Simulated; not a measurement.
# Collinear magnetic orders of LaNiO3, part 2 of 2

Aim: find out whether LaNiO3 carries moments, and which collinear order costs least.

Plane-wave spin-polarised DFT; first run at LDA with U = 6 eV on Ni d; each input names its own settings.

So far, largest site moment (μB): step 2 (run 1 (ferro +)) 1.19; step 3 (run 2 (antiferro q=(1/2,1/2,1/2) +−)) 0.899; step 4 (order 3, typed as antiferro q=(0,1/2,1/2) +−) 1.02.

### Step 5. Start 4: antiferro q=(0,0,1/2) +−

Level of this step: LDA with U = 6 eV on Ni d; plane-wave spin-polarised DFT, collinear, default PAW files, self-consistent single point.

The density is converged from the given moments; the state reached depends on that start.

The shells start from the occupation matrices of the lowest run so far, in the hope that the orders share one orbital state.

The cell is doubled to 10 atoms to hold this order.

This run holds the same structure in another cell (b 7.714 → 3.857 Å, c 5.455 → 7.714 Å, α 45.0 → 90.0°).

Input file input.yaml:

```yaml
crystal:
  lattice:
    - [3.856999, 0.0, 0.0]
    - [0.0, 3.856999, 0.0]
    - [0.0, 0.0, 7.713998]
  atoms:
    - { symbol: La, position: [0.5, 0.5, 0.25] }
    - { symbol: La, position: [0.5, 0.5, 0.75] }
    - { symbol: Ni, position: [0.0, 0.0, 0.0], spin: 2.0 }
    - { symbol: Ni, position: [0.0, 0.0, 0.5], spin: -2.0 }
    - { symbol: O, position: [0.5, 0.0, 0.0] }
    - { symbol: O, position: [0.5, 0.0, 0.5] }
    - { symbol: O, position: [0.0, 0.5, 0.0] }
    - { symbol: O, position: [0.0, 0.5, 0.5] }
    - { symbol: O, position: [0.0, 0.0, 0.25] }
    - { symbol: O, position: [0.0, 0.0, 0.75] }
magnetization:
  spin_polarized: true
kpoints:
  mp_grid: { grid: [8, 8, 4] }
hamiltonian:
  xc: lda
  hubbard:
    occupation_matrices:
      a1_more:
        matrix:
          - [0.8777, 0.0, 0.0, 0.0, 0.0]
          - [0.0, 0.9963, 0.0, 0.0, 0.0]
          - [0.0, 0.0, 0.9963, 0.0, 0.0]
          - [0.0, 0.0, 0.0, 0.8777, 0.0]
          - [0.0, 0.0, 0.0, 0.0, 0.9963]
      a1_less:
        matrix:
          - [0.2832, 0.0, 0.0, 0.0, 0.0]
          - [0.0, 0.9948, 0.0, 0.0, 0.0]
          - [0.0, 0.0, 0.9948, 0.0, 0.0]
          - [0.0, 0.0, 0.0, 0.2832, 0.0]
          - [0.0, 0.0, 0.0, 0.0, 0.9948]
    sites:
      - { site: 2, l: d, u_eff: 6.0, starting_ns: [{ spin: up, occupation_matrix: a1_more }, { spin: down, occupation_matrix: a1_less }] }
      - { site: 3, l: d, u_eff: 6.0, starting_ns: [{ spin: up, occupation_matrix: a1_less }, { spin: down, occupation_matrix: a1_more }] }
    projectors: ortho-atomic
scf:
  occupations: { method: fermi_dirac, width: 0.05 }
  lower_state_search: "off"
checkpoint:
  write: ground.run
  compress: false
  write_wavefunctions: false
  write_every: 100000
```

Started as:

```bash
$ dft run input.yaml --threads 4 --pin off --max-ram 8192MiB --backend cpu --events-out ev --progress --plain --runs-dir out
```

Numbers of over 12 decimals in the logs are rounded to 6 here.

Log:

```text
[...]
Crystal: 10 atoms, lattice volume = 114.757 Å³
Basis set: ecut = 420 eV, 2281 PW (Γ)
Bands: 59, of which v1, the nominal top of the filled ones, is band 47 counted from 1 (46 counted from 0)
Symmetry: 16 space group operations
[...]
k-points: 45 of 256
[...]
Starting moments: Σ|m| = 4 μB on 2 of 10 sites
[...]
Free energy (F): -27032.437490 eV
[...]
Internal energy: -27032.420668 eV  (E = F + TS)
E sigma→0 (E₀):  -27032.429079 eV
Entropy (-TS):   -0.016823 eV (-1.682 meV/atom)
Fermi energy:    12.121070 eV
[...]
--- Specified on-site occupations, and those of the state reported ---
  electrons in the specified blocks: 16.5902 specified, 16.6534 found
[...]
Occupation matrices written to <dir>
[key lines of the parts left out:]
SCF converged after 21 iterations
Magnetization: 0.0000 μB (47.0000 up, 47.0000 down)
```

Wall time 3.4 s (4 threads of AMD EPYC 9R45, shared host); peak memory 0.92 GiB; 13 s of CPU time.

The run ends antiferromagnetic, with moments up to 1.10 μB, 21.7 meV an atom above the first run in free energy.

### Step 6. Ranking

Lowest of the starts tried; no proof of the ground state. Ranking, by row:

```
                 typed order        final state  order kept  energy over the lowest (meV an atom)  energy (meV a magnetic atom)  largest moment (μB)  net moment (μB a cell)  atoms
                     ferro +      ferromagnetic         yes                                     0                             0                1.188                       1      5
    antiferro q=(0,0,1/2) +-  antiferromagnetic         yes                                 21.74                         108.7                1.099                       0     10
  antiferro q=(0,1/2,1/2) +-  antiferromagnetic         yes                                 43.22                         216.1                1.021                       0     10
antiferro q=(1/2,1/2,1/2) +-  antiferromagnetic         yes                                 72.42                         362.1                0.899                       0     10
```

### Step 7. Do the couplings give these energies?

Couplings from a run on the lowest state (constrained moments), the nearest shells, then any above a tenth of the largest J:

```
 pair  distance (Å)  mean J (meV)  range within the shell (meV)
Ni–Ni          3.86          29.8                             0
Ni–Ni          5.45         -2.71                             0
Ni–Ni          6.68         0.340                             0
Ni–Ni          7.71          2.23                             0
Ni–Ni          8.62        -0.268                             0
Ni–Ni          9.45        0.0357                             0
```

With E = −Σ J e·e over ordered pairs, summed pair by pair out to 10.91 Å, the orders cost (meV a magnetic atom):

```
                 typed order  self-consistent  from the couplings
                     ferro +              0.0                 0.0
    antiferro q=(0,0,1/2) +-            108.7                78.4
  antiferro q=(0,1/2,1/2) +-            216.1               188.0
antiferro q=(1/2,1/2,1/2) +-            362.1               350.6
```

### Step 8. Results

```
lowest state found                : ferromagnetic (typed ferro +)
largest site moment in that state : 1.19 μB
net moment a cell in that state   : 1 μB
next state                        : antiferromagnetic, 109 meV a magnetic atom higher
```

What this shows: Of the runs that finished, the ferromagnetic state from the start «ferro +» lies lowest, with moments up to 1.19 μB, 109 meV a magnetic atom below the next, an antiferromagnetic state. The couplings rank the orders as the self-consistent runs do; the largest miss is 30.4 meV, on an order at 109 meV.

**Limits.** Only free energies at a smearing of 0.05 eV are compared; with states at the Fermi level the differences shift at zero width. Only 4 distinct collinear end states were compared; further patterns, canted and longer-period orders are not in the ranking. The cell is a computed entry of a database, at its computed volume; whether it is the phase that this substance takes at low temperature was not checked, so the results belong to this structure alone. This state has no gap, for one spin at least. Whether the real crystal is a metal was not checked: correlation or a distortion that this level or cell lacks can open a gap in such compounds, and a U can create order in a metal.

[Logs and program files are shortened in this print: banners, set-up blocks, solver, clock and traceback lines can be left out without a mark of their own.]

[Logs are printed without paths, hosts, clocks, repeated set-up lines and the standing remarks that a program may print on its own settings, such as how far it seeks lower states.]

[Hosts, paths, dates, database ids (printed as entryN), source tags and the programs' standing remarks are cut or masked in the printed files.]

[Where a cell is said to come from a database of computed structures, the database is the Materials Project.]
